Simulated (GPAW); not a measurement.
# KCl (Sylvite): dielectric function

Aim: the dielectric function of KCl (Sylvite), with and without local fields.

Method: PBE and many-body steps on it, plane waves, in GPAW 26.7.0.

### 1. The structure

The structure is cubic, space group Fm-3m (No. 225). The conventional cell has a = 6.293 Å, b = 6.293 Å, c = 6.293 Å, α = 90.00°, β = 90.00°, γ = 90.00°. K has 6 Cl at 3.15 Å nearest. Nearest to Cl lie 6 K at 3.15 Å. Farther neighbours and most contacts between anions are not listed.

As a file:

```cif
data_structure
_symmetry_space_group_name_H-M 'Fm-3m'
_symmetry_Int_Tables_number 225
_cell_length_a 6.2929
_cell_length_b 6.2929
_cell_length_c 6.2929
_cell_angle_alpha 90.000
_cell_angle_beta 90.000
_cell_angle_gamma 90.000
_cell_volume 249.21
loop_
_atom_site_label
_atom_site_type_symbol
_atom_site_symmetry_multiplicity
_atom_site_Wyckoff_symbol
_atom_site_fract_x
_atom_site_fract_y
_atom_site_fract_z
_atom_site_occupancy
K1 K 4 a 0.00000 0.00000 0.00000 1
Cl1 Cl 4 b 0.50000 0.00000 0.00000 1
```

The cell and positions come from the Crystallography Open Database and are kept as given unless a step says otherwise.

### 2. Empty states on the mesh, 8×8×8 mesh, 82 bands

This step: GPAW 26.7.0; DFT, PBE, plane waves, PAW.

The sums over transitions need many empty states on a uniform mesh; this step solves for them.

run.py

```python
import json
import numpy as np
from gpaw.mpi import world
from gpaw import GPAW

calc = GPAW('gs.gpw').fixed_density(kpts={'size': (8, 8, 8), 'gamma': True},
    nbands=95,
    convergence={'bands': 82},
    txt='nscf.txt')
calc.write('full.gpw', mode='all')
res = {}
kpts = calc.get_ibz_k_points()
res['kpts'] = kpts
res['eigenvalues'] = [calc.get_eigenvalues(kpt=k) for k in range(len(kpts))]
res['n_electrons'] = calc.get_number_of_electrons()

if world.rank == 0:
    with open('result.json', 'w') as f:
        json.dump(res, f, default=lambda x: x.tolist())
```

Started as:

```bash
$ mpirun -n 4 gpaw python run.py
```

Numbers of over 12 decimals in the logs are rounded to 6 here.

The log of the run:

```text
Diagonalizing LCAO Hamiltonian
Converting LCAO to pw mode
convergence criteria:
- Maximum integral of absolute [eigenst]ate change: 4e-08 eV^2 / valence electron
maximum number of iterations: 100

SCF iterations
|iter     |     time |      energy | eigst |  dens |
|iter:   1|  |             | +4.16 |       |
|iter:   2|  |             | +2.95 |       |
|iter:   3|  |             | +1.77 |       |
[...]
|iter:  11|  |             | -6.36 |       |
|iter:  12|  |             | -7.15 |       |
|iter:  13|  |             | -7.77c|       |
SCF steps: 13
  __  _  _
 | _ |_)|_||  |
 |__||  | ||/\| - 26.7.0

Input parameters:
  mode=PW(ecut=450.000000),
  convergence={'bands': 82},
  gpts=array([24, 24, 24]),
  kpts=MonkhorstPack(size=(8, 8, 8), gamma=True),
  maxiter=100,
  nbands=95,
  occupations=Occupations(name='fermi-dirac', width=0.001, fixmagmom=False),
  parallel={},
  xc=XC(name='PBE')
# Writing to full.gpw (mode='all')
  [... matrices ...]

timing:  # [seconds]
  Total: 0.094  # ━━━━━━━━━━━━━━━━━━━━━━━━━━━━━━━━━━━━━━━━━━━━━━━━━━━━━━━━━━━
```

It took 37 s on 4 MPI ranks of Intel Xeon Platinum 8259CL at 2.50GHz (Skylake/Cascade Lake), shared host; peak memory 0.75 GiB; 2.4 min of CPU time.

This step gave:

| Item | Value |
| --- | --- |
| gap | 5.194 eV |
| k of the valence top | 0, 0, 0 |
| k of the conduction bottom | 0, 0, 0 |
| least direct gap | 5.194 eV |
| k points computed | 29 |
| lowest point of the top converged band, above the valence top | 60.2982 eV |

On this mesh the gap is 5.194 eV.

### 3. RPA response

The response function is computed on a frequency grid, with local fields up to the given cutoff.

This step: linear response, RPA, on PBE, plane waves, PAW.

run.py

```python
import json
import numpy as np
from gpaw.mpi import world
from gpaw.response.df import DielectricFunction

df = DielectricFunction('full.gpw',
    ecut=50,
    nbands=82,
    eta=0.2,
    frequencies={'type': 'nonlinear', 'domega0': 0.05, 'omega2': 10.0},
    intraband=False,
    txt='df.txt')
res = {'optical': {}, 'eels': []}
for d in 'x':
    y0, y = df.get_dielectric_function(direction=d, xc='RPA', filename=None)
    res['optical'][d] = [y0.real, y0.imag, y.real, y.imag]
res['w'] = df.get_frequencies()
for q_c in [[0.125, 0, 0], [0.25, 0, 0], [0.5, 0, 0], [0.75, 0, 0], [1.25, 0, 0]]:
    res['eels'].append(df.get_eels_spectrum(q_c=q_c, xc='RPA', filename=None))

if world.rank == 0:
    with open('result.json', 'w') as f:
        json.dump(res, f, default=lambda x: x.tolist())
```

Started as:

```bash
$ mpirun -n 4 gpaw python run.py
```

The log of the run:

```text
Using integrator: PointIntegrator
NonLinearFrequencyDescriptor(from 0.000 to 92.610 eV, 384 points)
Nonperiodic BCs:  [False False False]
Using integrator: PointIntegrator
NonLinearFrequencyDescriptor(from 0.000 to 92.610 eV, 384 points)
Nonperiodic BCs:  [False False False]

Calculating chi0 body with:
    Ground state adapter containing:
    Number of spins: 1
    Number of kpoints: 512
    Number of irreducible kpoints: 29
    Number of completely occupied states: 8
    Number of partially occupied states: 8
    Occupied states memory: 1.6875 M / cpu

    Linear response parametrization:
    q_c: [0.0, 0.0, 0.0]
    Number of frequency points: 384
    Planewave cutoff: 50.0
    Number of bands: 82
    Number of planewaves: 59
    Broadening (eta): 0.2
    comm.size: 4
    kncomm.size: 4
    blockcomm.size: 1

    Memory estimate of potentially large arrays:
        chi0_wGG: 20.396484375 M / cpu
Integrating chi0 body.

Symmetries of q_c:
    Direct symmetries (Uq -> q): 48
    Indirect symmetries (TUq -> q): 0
In total 48 allowed symmetries.

  [... matrices ...]
29 groups of equivalent kpoints. 94.3359375% reduction.

Integral kind: spectral function

Calculating chi0 optical extensions with:
    Ground state adapter containing:
    Number of spins: 1
    Number of kpoints: 512
    Number of irreducible kpoints: 29
    Number of completely occupied states: 8
    Number of partially occupied states: 8
    Occupied states memory: 1.6875 M / cpu

    Linear response parametrization:
    Number of frequency points: 384
    Planewave cutoff: 50.0
    Number of bands: 82
    Number of planewaves: 59
    Broadening (eta): 0.2
Integrating chi0 head and wings.

Symmetries of q_c:
    Direct symmetries (Uq -> q): 48
    Indirect symmetries (TUq -> q): 0
In total 48 allowed symmetries.

  [... matrices ...]
29 groups of equivalent kpoints. 94.3359375% reduction.

Integral kind: spectral function wings

Calculating chi0 body with:
    Ground state adapter containing:
    Number of spins: 1
    Number of kpoints: 512
    Number of irreducible kpoints: 29
    Number of completely occupied states: 8
    Number of partially occupied states: 8
    Occupied states memory: 1.6875 M / cpu

    Linear response parametrization:
    q_c: [0.125, 0.0, 0.0]
    Number of frequency points: 384
    Planewave cutoff: 50.0
    Number of bands: 82
    Number of planewaves: 58
    Broadening (eta): 0.2
    comm.size: 4
    kncomm.size: 4
    blockcomm.size: 1

    Memory estimate of potentially large arrays:
        chi0_wGG: 19.7109375 M / cpu
Integrating chi0 body.

Symmetries of q_c:
    Direct symmetries (Uq -> q): 6
    Indirect symmetries (TUq -> q): 0
In total 6 allowed symmetries.

  [... matrices ...]
120 groups of equivalent kpoints. 76.5625% reduction.

Integral kind: spectral function

[... 4 further calls ...]
```

Elapsed: 65 s, on 4 MPI ranks; peak memory 1.1 GiB; 4.3 min of CPU time.

This step gave:

* ε at zero frequency: 2.172
* the same without local fields: 2.575

The static value is 2.17.

The ε₂ has structure finer than the step of the table below, so its rows give means over 1 eV, whole bins alone (the curve runs from 0 to 39.8 eV). Peaks (eV: height): xx, no local fields 8.0: 3.36, 10.2: 3.67, 15.6: 1.92, 20.8: 2.16; xx, local fields 8.0: 2.37, 11.0: 2.27, 17.6: 1.27, 20.2: 1.04, 27.2: 0.794.

RPA, broadening 0.2 eV. Table of ε₂ by photon energy; means over each step:

```tsv
photon energy (eV)	xx, no local fields	xx, local fields
1	0.00694	0.00492
2	0.0153	0.0109
3	0.0278	0.0200
4	0.0530	0.0389
5	0.190	0.155
6	0.697	0.570
7	1.78	1.18
8	2.96	2.04
9	2.00	1.36
10	3.00	1.47
11	2.57	2.11
12	1.09	1.22
13	0.986	0.769
14	0.813	0.588
15	1.07	0.306
16	1.54	0.623
17	0.782	1.04
18	0.890	0.930
19	1.08	0.742
20	1.21	0.883
21	1.96	0.797
22	1.47	0.611
23	0.967	0.648
24	0.627	0.642
25	0.322	0.629
26	0.377	0.505
27	0.157	0.723
28	0.0946	0.543
29	0.161	0.279
30	0.167	0.280
31	0.0989	0.378
32	0.0701	0.384
33	0.0675	0.329
34	0.0581	0.299
35	0.0431	0.287
36	0.0342	0.210
37	0.0282	0.196
38	0.0250	0.135
39	0.0220	0.102
```

The loss function, xx has structure finer than the step of the table below, so its rows give means over 1 eV, whole bins alone (the curve runs from 0 to 39.8 eV). Peaks (eV: height): 9.0: 0.378, 12.2: 0.849, 18.0: 0.681, 21.8: 0.718, 25.2: 0.811, 28.2: 1.36, 31.8: 0.663.

Optical limit, local fields. The loss function, xx by energy loss; means over each step:

```tsv
energy loss (eV)	loss function, xx
1	0.00103
2	0.00220
3	0.00376
4	0.00648
5	0.0197
6	0.0629
7	0.108
8	0.223
9	0.327
10	0.223
11	0.367
12	0.733
13	0.652
14	0.592
15	0.233
16	0.228
17	0.349
18	0.575
19	0.470
20	0.496
21	0.631
22	0.622
23	0.553
24	0.581
25	0.711
26	0.533
27	0.656
28	1.09
29	0.644
30	0.464
31	0.487
32	0.633
33	0.591
34	0.542
35	0.587
36	0.458
37	0.430
38	0.301
39	0.209
```

The -Im 1/eps(q) has structure finer than the step of the table below, so its rows give means over 2 eV, whole bins alone (the curve runs from 0 to 39.8 eV). Peaks (eV: height): q = 0.216 1/A 12.0: 0.806, 21.8: 0.725, 25.2: 0.828, 28.2: 1.39; q = 0.432 1/A 18.0: 0.742, 21.8: 0.726, 25.2: 0.800, 28.2: 1.30; q = 0.865 1/A 18.0: 0.715, 21.8: 0.745, 25.0: 0.728, 28.2: 1.04; q = 1.297 1/A 21.8: 0.612, 24.6: 0.662, 28.0: 0.869, 32.2: 0.563; q = 2.162 1/A 24.6: 0.296, 28.0: 0.525, 35.0: 0.490.

RPA, local fields; q along the first reciprocal vector. The -Im 1/eps(q) by energy loss; means over each step:

```tsv
energy loss (eV)	q = 0.216 1/A	q = 0.432 1/A	q = 0.865 1/A	q = 1.297 1/A	q = 2.162 1/A
2	0.00217	0.00198	0.00144	9.3e-4	4.0e-4
4	0.00663	0.00561	0.00367	0.00228	9.8e-4
6	0.0563	0.0449	0.0181	0.00812	0.00391
8	0.224	0.205	0.138	0.0697	0.0325
10	0.258	0.243	0.190	0.116	0.0485
12	0.635	0.581	0.405	0.224	0.0533
14	0.516	0.482	0.366	0.237	0.0670
16	0.241	0.249	0.247	0.177	0.0826
18	0.503	0.512	0.495	0.366	0.0873
20	0.522	0.533	0.535	0.430	0.151
22	0.619	0.630	0.632	0.538	0.225
24	0.612	0.616	0.620	0.573	0.269
26	0.609	0.596	0.559	0.544	0.273
28	0.938	0.909	0.802	0.729	0.454
30	0.493	0.484	0.459	0.451	0.351
32	0.614	0.621	0.566	0.508	0.377
34	0.565	0.564	0.530	0.511	0.420
36	0.448	0.444	0.418	0.421	0.387
38	0.262	0.258	0.273	0.313	0.344
```

### 4. ALDA response

This step: linear response, ALDA, on PBE, plane waves, PAW.

run.py, as its differences from that of step 3:

```diff
@@ -14,7 +14,7 @@
 for d in 'x':
-    y0, y = df.get_dielectric_function(direction=d, xc='RPA', filename=None)
+    y0, y = df.get_dielectric_function(direction=d, xc='ALDA', filename=None)
     res['optical'][d] = [y0.real, y0.imag, y.real, y.imag]
 res['w'] = df.get_frequencies()
-for q_c in [[0.125, 0, 0], [0.25, 0, 0], [0.5, 0, 0], [0.75, 0, 0], [1.25, 0, 0]]:
-    res['eels'].append(df.get_eels_spectrum(q_c=q_c, xc='RPA', filename=None))
+for q_c in [[0.5, 0, 0]]:
+    res['eels'].append(df.get_eels_spectrum(q_c=q_c, xc='ALDA', filename=None))
```

Started as:

```bash
$ mpirun -n 4 gpaw python run.py
```

The log of the run:

```text
Using integrator: PointIntegrator
NonLinearFrequencyDescriptor(from 0.000 to 92.610 eV, 384 points)
Nonperiodic BCs:  [False False False]
Using integrator: PointIntegrator
NonLinearFrequencyDescriptor(from 0.000 to 92.610 eV, 384 points)
Nonperiodic BCs:  [False False False]

Calculating chi0 body with:
    Ground state adapter containing:
    Number of spins: 1
    Number of kpoints: 512
    Number of irreducible kpoints: 29
    Number of completely occupied states: 8
    Number of partially occupied states: 8
    Occupied states memory: 1.6875 M / cpu

    Linear response parametrization:
    q_c: [0.0, 0.0, 0.0]
    Number of frequency points: 384
    Planewave cutoff: 50.0
    Number of bands: 82
    Number of planewaves: 59
    Broadening (eta): 0.2
    comm.size: 4
    kncomm.size: 4
    blockcomm.size: 1

    Memory estimate of potentially large arrays:
        chi0_wGG: 20.396484375 M / cpu
Integrating chi0 body.

Symmetries of q_c:
    Direct symmetries (Uq -> q): 48
    Indirect symmetries (TUq -> q): 0
In total 48 allowed symmetries.

  [... matrices ...]
29 groups of equivalent kpoints. 94.3359375% reduction.

Integral kind: spectral function

Calculating chi0 optical extensions with:
    Ground state adapter containing:
    Number of spins: 1
    Number of kpoints: 512
    Number of irreducible kpoints: 29
    Number of completely occupied states: 8
    Number of partially occupied states: 8
    Occupied states memory: 1.6875 M / cpu

    Linear response parametrization:
    Number of frequency points: 384
    Planewave cutoff: 50.0
    Number of bands: 82
    Number of planewaves: 59
    Broadening (eta): 0.2
Integrating chi0 head and wings.

Symmetries of q_c:
    Direct symmetries (Uq -> q): 48
    Indirect symmetries (TUq -> q): 0
[...]
(l,m)   max weight  avg weight  included
      (0,0)   1.00000000  0.99999936  yes
      (1,-1)  0.00000000  0.00000000  yes
      (1,0)   0.00000000  0.00000000  yes
[...]
In total: 1.000000 of the surface norm square is covered on average
      In total: 1.000000 of the surface norm square could be covered on average

    RSHE of atom 1
      (l,m)   max weight  avg weight  included
[...]
In total: 1.0 of the surface norm square is covered on average
      In total: 1.0 of the surface norm square could be covered on average

  [... matrices ...]

Calculating chi0 body with:
    Ground state adapter containing:
    Number of spins: 1
    Number of kpoints: 512
    Number of irreducible kpoints: 29
    Number of completely occupied states: 8
    Number of partially occupied states: 8
    Occupied states memory: 1.6875 M / cpu

    Linear response parametrization:
    q_c: [0.5, 0.0, 0.0]
    Number of frequency points: 384
    Planewave cutoff: 50.0
    Number of bands: 82
    Number of planewaves: 52
    Broadening (eta): 0.2
    comm.size: 4
    kncomm.size: 4
    blockcomm.size: 1

    Memory estimate of potentially large arrays:
        chi0_wGG: 15.84375 M / cpu
Integrating chi0 body.

Symmetries of q_c:
    Direct symmetries (Uq -> q): 12
    Indirect symmetries (TUq -> q): 0
In total 12 allowed symmetries.

  [... matrices ...]
65 groups of equivalent kpoints. 87.3046875% reduction.

Integral kind: spectral function

Calculating ALDA kernel
Calculating f(G)
    Calculating PAW corrections

    RSHE of atom 0
      (l,m)   max weight  avg weight  included
[...]
[... further lines of this kind ...]
      In total: 1.000000 of the surface norm square is covered on average
      In total: 1.000000 of the surface norm square could be covered on average

    RSHE of atom 1
      (l,m)   max weight  avg weight  included
[...]
(4,-2)  0.00000000  0.00000000  yes
      (4,-1)  0.00000000  0.00000000  yes
      In total: 1.0 of the surface norm square is covered on average
      In total: 1.0 of the surface norm square could be covered on average
```

Elapsed: 24 s, on 4 MPI ranks; peak memory 1.3 GiB; 95 s of CPU time.

This step gave:

```yaml
eps_at_zero_frequency: 2.330
the_same_without_local_fields: 2.575
```

The static value is 2.33.

### 5. RPA response, local-field cutoff (8×8×8 mesh, 82 bands, screening to 100 eV, broadening 0.2 eV)

This step: linear response, RPA, on PBE, plane waves, PAW.

run.py, as its differences from that of step 4:

```diff
@@ -6,3 +6,3 @@
 df = DielectricFunction('full.gpw',
-    ecut=50,
+    ecut=100,
     nbands=82,
@@ -14,3 +14,3 @@
 for d in 'x':
-    y0, y = df.get_dielectric_function(direction=d, xc='ALDA', filename=None)
+    y0, y = df.get_dielectric_function(direction=d, xc='RPA', filename=None)
     res['optical'][d] = [y0.real, y0.imag, y.real, y.imag]
@@ -18,3 +18,3 @@
 for q_c in [[0.5, 0, 0]]:
-    res['eels'].append(df.get_eels_spectrum(q_c=q_c, xc='ALDA', filename=None))
+    res['eels'].append(df.get_eels_spectrum(q_c=q_c, xc='RPA', filename=None))
```

Started as:

```bash
$ mpirun -n 4 gpaw python run.py
```

The log of the run:

```text
Using integrator: PointIntegrator
NonLinearFrequencyDescriptor(from 0.000 to 92.610 eV, 384 points)
Nonperiodic BCs:  [False False False]
Using integrator: PointIntegrator
NonLinearFrequencyDescriptor(from 0.000 to 92.610 eV, 384 points)
Nonperiodic BCs:  [False False False]

Calculating chi0 body with:
    Ground state adapter containing:
    Number of spins: 1
    Number of kpoints: 512
    Number of irreducible kpoints: 29
    Number of completely occupied states: 8
    Number of partially occupied states: 8
    Occupied states memory: 1.6875 M / cpu

    Linear response parametrization:
    q_c: [0.0, 0.0, 0.0]
    Number of frequency points: 384
    Planewave cutoff: 100.0
    Number of bands: 82
    Number of planewaves: 137
    Broadening (eta): 0.2
    comm.size: 4
    kncomm.size: 4
    blockcomm.size: 1

    Memory estimate of potentially large arrays:
        chi0_wGG: 109.974609375 M / cpu
Integrating chi0 body.

Symmetries of q_c:
    Direct symmetries (Uq -> q): 48
    Indirect symmetries (TUq -> q): 0
In total 48 allowed symmetries.

  [... matrices ...]
29 groups of equivalent kpoints. 94.3359375% reduction.

Integral kind: spectral function

Calculating chi0 optical extensions with:
    Ground state adapter containing:
    Number of spins: 1
    Number of kpoints: 512
    Number of irreducible kpoints: 29
    Number of completely occupied states: 8
    Number of partially occupied states: 8
    Occupied states memory: 1.6875 M / cpu

    Linear response parametrization:
    Number of frequency points: 384
    Planewave cutoff: 100.0
    Number of bands: 82
    Number of planewaves: 137
    Broadening (eta): 0.2
Integrating chi0 head and wings.

Symmetries of q_c:
    Direct symmetries (Uq -> q): 48
    Indirect symmetries (TUq -> q): 0
In total 48 allowed symmetries.

  [... matrices ...]
29 groups of equivalent kpoints. 94.3359375% reduction.

Integral kind: spectral function wings

Calculating chi0 body with:
    Ground state adapter containing:
    Number of spins: 1
    Number of kpoints: 512
    Number of irreducible kpoints: 29
    Number of completely occupied states: 8
    Number of partially occupied states: 8
    Occupied states memory: 1.6875 M / cpu

    Linear response parametrization:
    q_c: [0.5, 0.0, 0.0]
    Number of frequency points: 384
    Planewave cutoff: 100.0
    Number of bands: 82
    Number of planewaves: 138
    Broadening (eta): 0.2
    comm.size: 4
    kncomm.size: 4
    blockcomm.size: 1

    Memory estimate of potentially large arrays:
        chi0_wGG: 111.5859375 M / cpu
Integrating chi0 body.

Symmetries of q_c:
    Direct symmetries (Uq -> q): 12
    Indirect symmetries (TUq -> q): 0
In total 12 allowed symmetries.

  [... matrices ...]
65 groups of equivalent kpoints. 87.3046875% reduction.

Integral kind: spectral function
```

Elapsed: 23 s, on 4 MPI ranks; peak memory 2.1 GiB.

Numbers from this step:

* ε at zero frequency: 2.168
* the same without local fields: 2.575

The static value is 2.17.

(Continued in part 2 of 2.)

[Paths, hosts, dates, memory and timing lines, banners, echoed tables and standing remarks are left out of the program output.]

[Logs are printed without paths, hosts, clocks, repeated set-up lines and the standing remarks that a program may print on its own settings, such as how far it seeks lower states.]

[Runs of the session that timed out or met a known fault of the program may be left out.]

[Hosts, paths, dates, database ids (printed as entryN), source tags and the programs' standing remarks are cut or masked in the printed files.]
